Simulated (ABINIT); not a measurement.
**Te3As2 (Kalgoorlieite): changed settings of a GW run in ABINIT**

What do changed inputs do to GW on Te3As2 (Kalgoorlieite)?

Program: ABINIT 10.8.3. Level of theory: LDA and many-body steps on it, plane waves. Results are calculated unless marked as measured.

## (1) The structure

Symmetry: C2/m, No. 12, monoclinic system. The conventional cell has a = 14.357 Å, b = 4.020 Å, c = 9.899 Å, α = 90.00°, β = 95.11°, γ = 90.00°. Te has 3 As at 2.74 to 2.99 Å nearest. Te has 3 As at 2.65 to 2.95 Å nearest. Te has 3 As at 2.76 to 2.82 Å nearest. As has 6 Te at 2.76 to 2.99 Å nearest. Nearest to As lie 3 Te at 2.65 to 2.74 Å. Farther neighbours and most contacts between anions are not listed.

The cell and positions come from the Crystallography Open Database and are kept as given unless a step says otherwise. Spin-orbit coupling is left out unless a step names it.

## (2) Screening, 4×4×1 mesh, 156 bands, screening to 76.2 eV

This step: ABINIT 10.8.3; RPA screening on LDA, plane waves, norm-conserving pseudopotentials.

The RPA dielectric matrix is built and inverted for each q.

File run.abi:

```
acell 3*1.0 Angstrom
rprim 
  7.178650000000 -2.009950000000 -0.000000000000
  7.178650000000 2.009950000000 -0.000000000000
  -0.881169241200 -0.000000000000 9.859702925000
ntypat 2
znucl 52 33
natom 10
typat 1 1 1 1 1 1 2 2 2 2
xred 
  0.028900000000 0.028900000000 0.286800000000
  0.971100000000 0.971100000000 0.713200000000
  0.777700000000 0.777700000000 0.339000000000
  0.222300000000 0.222300000000 0.661000000000
  0.374400000000 0.374400000000 0.035500000000
  0.625600000000 0.625600000000 0.964500000000
  0.202600000000 0.202600000000 0.140800000000
  0.797400000000 0.797400000000 0.859200000000
  0.613300000000 0.613300000000 0.440600000000
  0.386700000000 0.386700000000 0.559400000000
pp_dirpath "pseudos"
pseudos "Te.upf, As.upf"
ecut 34
ngkpt 4 4 1
nshiftk 1
shiftk 0 0 0
kptopt 1
chksymbreak 0
istwfk *1
occopt 1
irdwfk 1
optdriver 3
nband 156
ecuteps 2.8
inclvkb 2
awtr 1
symchi 1
indata_prefix "in"
outdata_prefix "out"
tmpdata_prefix "tmp"
```

Run with:

```
OMP_NUM_THREADS=1 mpirun -n 8 abinit run.abi > log
```

Output:

```text
.Version 10.8.3 of ABINIT. v10.8.2 released Aug 2026.

 Symmetries : space group C2/m (# 12); Bravais mC (1-face-center monocl.)
[... echo of the input left out ...]
== DATASET  1 ==================================================================
-   mpi_nproc: 8, omp_nthreads: 1 (-1 if OMP is not activated)

--- !DatasetInfo
iteration_state: {dtset: 1, }
dimensions: {natom: 10, nkpt: 7, mband: 156, nsppol: 1, nspinor: 1, nspden: 1, mpw: 18210, }
cutoff_energies: {ecut:  34.0, pawecutdg:  -1.0, }
electrons: {nelect:   1.56000000E+02, charge:   0.00000000E+00, occopt:   1.00000000E+00, tsmear:   1.00000000E-02, }

 SCREENING: Calculation of the susceptibility and dielectric matrices

 Based on a program developped by R.W. Godby, V. Olevano, G. Onida, and L. Reining.
 Incorporated in ABINIT by V. Olevano, G.-M. Rignanese, and M. Torrent.
.Using double precision arithmetic ; gwpc =  8

[... cell and pseudopotentials left out ...]
--------------------------------------------------------------------------------

 ==== K-mesh for the wavefunctions ====
 Number of points in the irreducible wedge :     7
[... list of points left out ...]
 Together with  4 symmetry operations and time-reversal symmetry
 yields    16 points in the full Brillouin Zone.

 ==== Q-mesh for the screening function ====
 Number of points in the irreducible wedge :     7
[... list of points left out ...]
 Together with  4 symmetry operations and time-reversal symmetry
 yields    16 points in the full Brillouin Zone.

 setmesh: FFT mesh size selected  =    48x   48x   64
          total number of points  =       147456

 vcoul_init : cutoff-mode = AUXILIARY_FUNCTION
 q-points for optical limit:   1
     1)      0.000010    0.000020    0.000030

- screening: taking advantage of time-reversal symmetry
- Maximum band index for partially occupied states nbvw = 78
- Remaining bands to be divided among processors   nbcw = 78
- Number of bands treated by each node ~9

 Number of electrons calculated from density =  156.0000; Expected =  156.0000
 average of density, n =  0.081247
 r_s =    1.4323
 omega_plasma =   27.4953 [eV]

 calculating chi0 at frequencies [eV] :
  1    0.000000E+00    0.000000E+00
  2    0.000000E+00    2.749531E+01

--------------------------------------------------------------------------------
  q-point number  1        q = ( 0.000000, 0.000000, 0.000000) [r.l.u.]
--------------------------------------------------------------------------------
[... chi0 elements left out ...]
 For q-point:  0.000010 0.000020 0.000030
  dielectric constant =  38.2024
  dielectric constant without local fields =  46.3127

  Average fulfillment of the sum rule on Im[epsilon] for q-point    1 :     31.94  [%]
[... wings left out ...]
  q-point number  2        q = ( 0.250000, 0.000000, 0.000000) [r.l.u.]
--------------------------------------------------------------------------------
[... chi0 elements left out ...]
  Average fulfillment of the sum rule on Im[epsilon] for q-point    2 :     34.44  [%]

 [... 5 further q-points ...]
```

It took 5.3 min on 8 MPI ranks of Arm Neoverse V1, shared host; peak memory 15 GiB.

This step gave:

```yaml
eps_infinity_with_local_fields_on_this_mesh_along_the_program_s_q_direction: 38.20
the_same_without_local_fields: 46.31
plasma_frequency: 27.50 eV
plane_waves_in_the_screening_matrix: 429
```

Local fields lower ε∞ by 18 %. On a Γ-centred mesh this coarse the value itself is usually too large, while a short band sum pulls it down.

## (3) Base

The self-energy is evaluated for the states that the input lists, and the levels follow from it, in one-shot runs by the linearised quasiparticle equation.

This step: G0W0 on LDA, plane waves, norm-conserving pseudopotentials.

Changes to run.abi since step 2:

```diff
@@ -31,8 +31,19 @@
 irdwfk 1
-optdriver 3
+optdriver 4
 nband 156
+gwcalctyp 0
+ecutsigx 34
+symsigma 1
+nkptgw 3
+kptgw 
+  0.2500000000 0.2500000000 0.0000000000
+  0.5000000000 0.5000000000 0.0000000000
+  0.0000000000 0.0000000000 0.0000000000
+bdgw 
+  77 80
+  77 80
+  77 80
 ecuteps 2.8
-inclvkb 2
-awtr 1
-symchi 1
+irdscr 1
+ppmodel 1
 indata_prefix "in"
```

Output:

```text
.Version 10.8.3 of ABINIT. v10.8.2 released Aug 2026.

 Symmetries : space group C2/m (# 12); Bravais mC (1-face-center monocl.)
[... echo of the input left out ...]
== DATASET  1 ==================================================================
-   mpi_nproc: 8, omp_nthreads: 1 (-1 if OMP is not activated)

--- !DatasetInfo
iteration_state: {dtset: 1, }
dimensions: {natom: 10, nkpt: 7, mband: 156, nsppol: 1, nspinor: 1, nspden: 1, mpw: 18210, }
cutoff_energies: {ecut:  34.0, pawecutdg:  -1.0, }
electrons: {nelect:   1.56000000E+02, charge:   0.00000000E+00, occopt:   1.00000000E+00, tsmear:   1.00000000E-02, }

 SIGMA: Calculation of the GW corrections

 Based on a program developped by R.W. Godby, V. Olevano, G. Onida, and L. Reining.
 Incorporated in ABINIT by V. Olevano, G.-M. Rignanese, and M. Torrent.
.Using double precision arithmetic ; gwpc =  8

[... cell and pseudopotentials left out ...]
--------------------------------------------------------------------------------

 ==== K-mesh for the wavefunctions ====
 Number of points in the irreducible wedge :     7
[... list of points left out ...]
 Together with  4 symmetry operations and time-reversal symmetry
 yields    16 points in the full Brillouin Zone.

 ==== Q-mesh for screening function ====
 Number of points in the irreducible wedge :     7
[... list of points left out ...]
 Together with  4 symmetry operations and time-reversal symmetry
 yields    16 points in the full Brillouin Zone.

 vcoul_init : cutoff-mode = AUXILIARY_FUNCTION
 q-points for optical limit:   1
     1)      0.000010    0.000020    0.000030
 setmesh: FFT mesh size selected  =    75x   75x  100
          total number of points  =       562500

 Number of electrons calculated from density =  156.0000; Expected =  156.0000
 average of density, n =  0.081247
 r_s =    1.4323
 omega_plasma =   27.4953 [eV]

 === KS Band Gaps ===
  >>>> For spin  1
   Minimum direct gap =   0.7676 [eV], located at k-point      :   0.2500  0.2500  0.0000
   Fundamental gap    =   0.5808 [eV], Top of valence bands at :   0.2500  0.2500  0.0000
                                       Bottom of conduction at :   0.5000  0.5000  0.0000
 SIGMA fundamental parameters:
 PLASMON POLE MODEL  1
 number of plane-waves for SigmaX                18175
 number of plane-waves for SigmaC and W            429
 number of plane-waves for wavefunctions         18175
 number of bands                                   156
 number of independent spin polarizations            1
 number of spinorial components                      1
 number of k-points in IBZ                           7
 number of q-points in IBZ                           7
 number of symmetry operations                       4
 number of k-points in BZ                           16
 number of q-points in BZ                           16
 number of frequencies for dSigma/dE                 9
 frequency step for dSigma/dE [eV]                0.25
 number of omega for Sigma on real axis              0
 max omega for Sigma on real axis  [eV]           0.00
 zcut for avoiding poles [eV]                     0.10

 EPSILON^-1 parameters (SCR file):
 dimension of the eps^-1 matrix on file            429
 dimension of the eps^-1 matrix used               429
 number of plane-waves for wavefunctions         18175
 number of bands                                   156
 number of q-points in IBZ                           7
 number of frequencies                               2
 number of real frequencies                          1
 number of imag frequencies                          1

 matrix elements of self-energy operator (all in [eV])

 Perturbative Calculation

--- !SelfEnergy_ee
iteration_state: {dtset: 1, }
kpoint     : [   0.250,    0.250,    0.000, ]
spin       : 1
KS_gap     :    0.768
QP_gap     :    1.143
Delta_QP_KS:    0.376
data: !SigmaeeData |
     Band     E0 <VxcDFT>   SigX SigC(E0)      Z dSigC/dE  Sig(E)    E-E0       E
       77   4.173 -12.494 -14.928   2.326   0.775  -0.290 -12.578  -0.084   4.089
       78   4.424 -12.602 -14.196   1.596   0.777  -0.287 -12.600   0.001   4.425
       79   5.192 -12.374  -9.791  -2.099   0.779  -0.284 -11.997   0.377   5.569
       80   5.933 -12.319  -9.636  -2.286   0.776  -0.289 -12.011   0.309   6.242

--- !SelfEnergy_ee
iteration_state: {dtset: 1, }
kpoint     : [   0.500,    0.500,    0.000, ]
spin       : 1
KS_gap     :    0.942
QP_gap     :    1.328
Delta_QP_KS:    0.386
data: !SigmaeeData |
     Band     E0 <VxcDFT>   SigX SigC(E0)      Z dSigC/dE  Sig(E)    E-E0       E
       77   3.922 -12.326 -14.821   2.374   0.773  -0.293 -12.420  -0.094   3.827
       78   4.063 -12.355 -14.876   2.394   0.773  -0.293 -12.453  -0.098   3.965
[...]
--- !SelfEnergy_ee
iteration_state: {dtset: 1, }
kpoint     : [   0.000,    0.000,    0.000, ]
spin       : 1
KS_gap     :    1.477
QP_gap     :    1.869
Delta_QP_KS:    0.392
data: !SigmaeeData |
     Band     E0 <VxcDFT>   SigX SigC(E0)      Z dSigC/dE  Sig(E)    E-E0       E
[...]
78   4.156 -12.463 -14.404   1.898   0.774  -0.291 -12.496  -0.034   4.122
       79   5.633 -12.873 -10.295  -2.119   0.779  -0.284 -12.515   0.358   5.991
       80   5.888 -13.128 -10.617  -2.100   0.777  -0.288 -12.808   0.320   6.208

== END DATASET(S) ==============================================================
================================================================================

 -outvars: echo values of variables after computation  --------
           etotal      0.0000000000E+00
            nband         156
             nkpt           7
          spgroup          12
 [... the other variables as echoed above ...]

 Calculation completed.
```

Wall time 47 s (8 MPI ranks); peak memory 8 GiB; 6.2 min of CPU time.

This step gave:

| Property | Result |
| --- | --- |
| G0W0 gap on the points computed | 0.8680 eV |
| starting gap on the mesh | 0.5810 eV |
| k of the valence top | 0.25, 0.25, 0 |
| k of the conduction bottom | 0.5, 0.5, 0 |
| Z at the valence top | 0.777 |
| Z at the conduction bottom | 0.78 |
| least direct G0W0 gap on the computed points | 1.144 eV |

The gap on the mesh goes from 0.58 eV to 0.87 eV, a correction of +0.29 eV.

## (4) Smaller part of the screening matrix

Changes to run.abi since step 3:

```diff
@@ -45,3 +45,3 @@
   77 80
-ecuteps 2.8
+ecuteps 1.4
 irdscr 1
```

Output:

```text
.Version 10.8.3 of ABINIT. v10.8.2 released Aug 2026.

 Symmetries : space group C2/m (# 12); Bravais mC (1-face-center monocl.)
[... echo of the input left out ...]
== DATASET  1 ==================================================================
-   mpi_nproc: 8, omp_nthreads: 1 (-1 if OMP is not activated)

--- !DatasetInfo
iteration_state: {dtset: 1, }
dimensions: {natom: 10, nkpt: 7, mband: 156, nsppol: 1, nspinor: 1, nspden: 1, mpw: 18210, }
cutoff_energies: {ecut:  34.0, pawecutdg:  -1.0, }
electrons: {nelect:   1.56000000E+02, charge:   0.00000000E+00, occopt:   1.00000000E+00, tsmear:   1.00000000E-02, }

 SIGMA: Calculation of the GW corrections

 Based on a program developped by R.W. Godby, V. Olevano, G. Onida, and L. Reining.
 Incorporated in ABINIT by V. Olevano, G.-M. Rignanese, and M. Torrent.
.Using double precision arithmetic ; gwpc =  8

[... cell and pseudopotentials left out ...]
--------------------------------------------------------------------------------

 ==== K-mesh for the wavefunctions ====
 Number of points in the irreducible wedge :     7
[... list of points left out ...]
 Together with  4 symmetry operations and time-reversal symmetry
 yields    16 points in the full Brillouin Zone.

 ==== Q-mesh for screening function ====
 Number of points in the irreducible wedge :     7
[... list of points left out ...]
 Together with  4 symmetry operations and time-reversal symmetry
 yields    16 points in the full Brillouin Zone.

 vcoul_init : cutoff-mode = AUXILIARY_FUNCTION
 q-points for optical limit:   1
     1)      0.000010    0.000020    0.000030
 setmesh: FFT mesh size selected  =    75x   75x  100
          total number of points  =       562500

 Number of electrons calculated from density =  156.0000; Expected =  156.0000
[...]
number of plane-waves for wavefunctions         18175
 number of bands                                   156
 number of q-points in IBZ                           7
 number of frequencies                               2
 number of real frequencies                          1
 number of imag frequencies                          1

 matrix elements of self-energy operator (all in [eV])

 Perturbative Calculation

--- !SelfEnergy_ee
iteration_state: {dtset: 1, }
kpoint     : [   0.250,    0.250,    0.000, ]
spin       : 1
KS_gap     :    0.768
QP_gap     :    1.107
Delta_QP_KS:    0.339
data: !SigmaeeData |
     Band     E0 <VxcDFT>   SigX SigC(E0)      Z dSigC/dE  Sig(E)    E-E0       E
       77   4.173 -12.494 -14.928   2.298   0.782  -0.279 -12.600  -0.106   4.067
       78   4.424 -12.602 -14.196   1.586   0.784  -0.276 -12.608  -0.006   4.418
       79   5.192 -12.374  -9.791  -2.159   0.785  -0.274 -12.041   0.333   5.525
[...]
--- !SelfEnergy_ee
iteration_state: {dtset: 1, }
kpoint     : [   0.500,    0.500,    0.000, ]
spin       : 1
KS_gap     :    0.942
QP_gap     :    1.311
Delta_QP_KS:    0.369
data: !SigmaeeData |
     Band     E0 <VxcDFT>   SigX SigC(E0)      Z dSigC/dE  Sig(E)    E-E0       E
[...]
--- !SelfEnergy_ee
iteration_state: {dtset: 1, }
kpoint     : [   0.000,    0.000,    0.000, ]
spin       : 1
KS_gap     :    1.477
QP_gap     :    1.854
Delta_QP_KS:    0.377
data: !SigmaeeData |
     Band     E0 <VxcDFT>   SigX SigC(E0)      Z dSigC/dE  Sig(E)    E-E0       E
[...]
79   5.633 -12.873 -10.295  -2.160   0.785  -0.273 -12.545   0.329   5.961
       80   5.888 -13.128 -10.617  -2.131   0.784  -0.276 -12.830   0.298   6.187

== END DATASET(S) ==============================================================
================================================================================

 -outvars: echo values of variables after computation  --------
           etotal      0.0000000000E+00
            nband         156
             nkpt           7
          spgroup          12
 [... the other variables as echoed above ...]

 Calculation completed.
```

Wall time 31 s (8 MPI ranks); peak memory 7.4 GiB.

This step gave:

| Item | Value |
| --- | --- |
| G0W0 gap on the points computed | 0.8320 eV |
| starting gap on the mesh | 0.5810 eV |
| k of the valence top | 0.25, 0.25, 0 |
| k of the conduction bottom | 0.5, 0.5, 0 |
| Z at the valence top | 0.784 |
| Z at the conduction bottom | 0.785 |
| least direct G0W0 gap on the computed points | 1.107 eV |

## (5) Fewer bands in the self-energy

Changes to run.abi since step 4:

```diff
@@ -32,3 +32,3 @@
 optdriver 4
-nband 156
+nband 98
 gwcalctyp 0
@@ -45,3 +45,3 @@
   77 80
-ecuteps 1.4
+ecuteps 2.8
 irdscr 1
```

Output:

```text
.Version 10.8.3 of ABINIT. v10.8.2 released Aug 2026.

 Symmetries : space group C2/m (# 12); Bravais mC (1-face-center monocl.)
[... echo of the input left out ...]
== DATASET  1 ==================================================================
-   mpi_nproc: 8, omp_nthreads: 1 (-1 if OMP is not activated)

--- !DatasetInfo
iteration_state: {dtset: 1, }
dimensions: {natom: 10, nkpt: 7, mband: 98, nsppol: 1, nspinor: 1, nspden: 1, mpw: 18210, }
cutoff_energies: {ecut:  34.0, pawecutdg:  -1.0, }
electrons: {nelect:   1.56000000E+02, charge:   0.00000000E+00, occopt:   1.00000000E+00, tsmear:   1.00000000E-02, }

 SIGMA: Calculation of the GW corrections

 Based on a program developped by R.W. Godby, V. Olevano, G. Onida, and L. Reining.
 Incorporated in ABINIT by V. Olevano, G.-M. Rignanese, and M. Torrent.
.Using double precision arithmetic ; gwpc =  8

[... cell and pseudopotentials left out ...]
--------------------------------------------------------------------------------

 ==== K-mesh for the wavefunctions ====
 Number of points in the irreducible wedge :     7
[... list of points left out ...]
 Together with  4 symmetry operations and time-reversal symmetry
 yields    16 points in the full Brillouin Zone.

 ==== Q-mesh for screening function ====
 Number of points in the irreducible wedge :     7
[... list of points left out ...]
 Together with  4 symmetry operations and time-reversal symmetry
 yields    16 points in the full Brillouin Zone.

 vcoul_init : cutoff-mode = AUXILIARY_FUNCTION
 q-points for optical limit:   1
     1)      0.000010    0.000020    0.000030
 setmesh: FFT mesh size selected  =    75x   75x  100
          total number of points  =       562500

 Number of electrons calculated from density =  156.0000; Expected =  156.0000
[...]
number of plane-waves for wavefunctions         18175
 number of bands                                   156
 number of q-points in IBZ                           7
 number of frequencies                               2
 number of real frequencies                          1
 number of imag frequencies                          1

 matrix elements of self-energy operator (all in [eV])

 Perturbative Calculation

--- !SelfEnergy_ee
iteration_state: {dtset: 1, }
kpoint     : [   0.250,    0.250,    0.000, ]
spin       : 1
KS_gap     :    0.768
QP_gap     :    1.190
Delta_QP_KS:    0.422
data: !SigmaeeData |
     Band     E0 <VxcDFT>   SigX SigC(E0)      Z dSigC/dE  Sig(E)    E-E0       E
       77   4.173 -12.494 -14.928   3.155   0.791  -0.264 -11.923   0.571   4.744
       78   4.424 -12.602 -14.196   2.412   0.793  -0.261 -11.953   0.649   5.073
       79   5.192 -12.374  -9.791  -1.239   0.797  -0.255 -11.303   1.071   6.262
[...]
--- !SelfEnergy_ee
iteration_state: {dtset: 1, }
kpoint     : [   0.500,    0.500,    0.000, ]
spin       : 1
KS_gap     :    0.942
QP_gap     :    1.364
Delta_QP_KS:    0.423
data: !SigmaeeData |
     Band     E0 <VxcDFT>   SigX SigC(E0)      Z dSigC/dE  Sig(E)    E-E0       E
[...]
--- !SelfEnergy_ee
iteration_state: {dtset: 1, }
kpoint     : [   0.000,    0.000,    0.000, ]
spin       : 1
KS_gap     :    1.477
QP_gap     :    1.948
Delta_QP_KS:    0.470
data: !SigmaeeData |
     Band     E0 <VxcDFT>   SigX SigC(E0)      Z dSigC/dE  Sig(E)    E-E0       E
[...]
79   5.633 -12.873 -10.295  -1.246   0.797  -0.255 -11.812   1.062   6.694
       80   5.888 -13.128 -10.617  -1.203   0.795  -0.257 -12.088   1.040   6.929

== END DATASET(S) ==============================================================
================================================================================

 -outvars: echo values of variables after computation  --------
           etotal      0.0000000000E+00
            nband          98
             nkpt           7
          spgroup          12
 [... the other variables as echoed above ...]

 Calculation completed.
```

Elapsed: 28 s, on 8 MPI ranks; peak memory 7.9 GiB.

Numbers from this step:

| Item | Value |
| --- | --- |
| G0W0 gap on the points computed | 0.899 eV |
| starting gap on the mesh | 0.5810 eV |
| k of the valence top | 0.25, 0.25, 0 |
| k of the conduction bottom | 0.5, 0.5, 0 |
| Z at the valence top | 0.793 |
| Z at the conduction bottom | 0.797 |
| least direct G0W0 gap on the computed points | 1.189 eV |

(Continued in part 2 of 2.)

[Paths, hosts, dates, memory and timing lines, banners, echoed tables and standing remarks are left out of the program output.]

[Logs are printed without paths, hosts, clocks, repeated set-up lines and the standing remarks that a program may print on its own settings, such as how far it seeks lower states.]

[Runs of the session that timed out or met a known fault of the program may be left out.]

[Hosts, paths, dates, database ids (printed as entryN), source tags and the programs' standing remarks are cut or masked in the printed files.]

[G0W0 gaps are taken among the corrected bands and points alone; a level outside them can change the order at an edge.]

[Where the unnamed code stands beside ABINIT at settings called matched, ABINIT's density can come from a denser mesh and the files from another edition; pairs whose starting gaps differed by over 0.03 eV were left out, so agreement reads better than it is.]
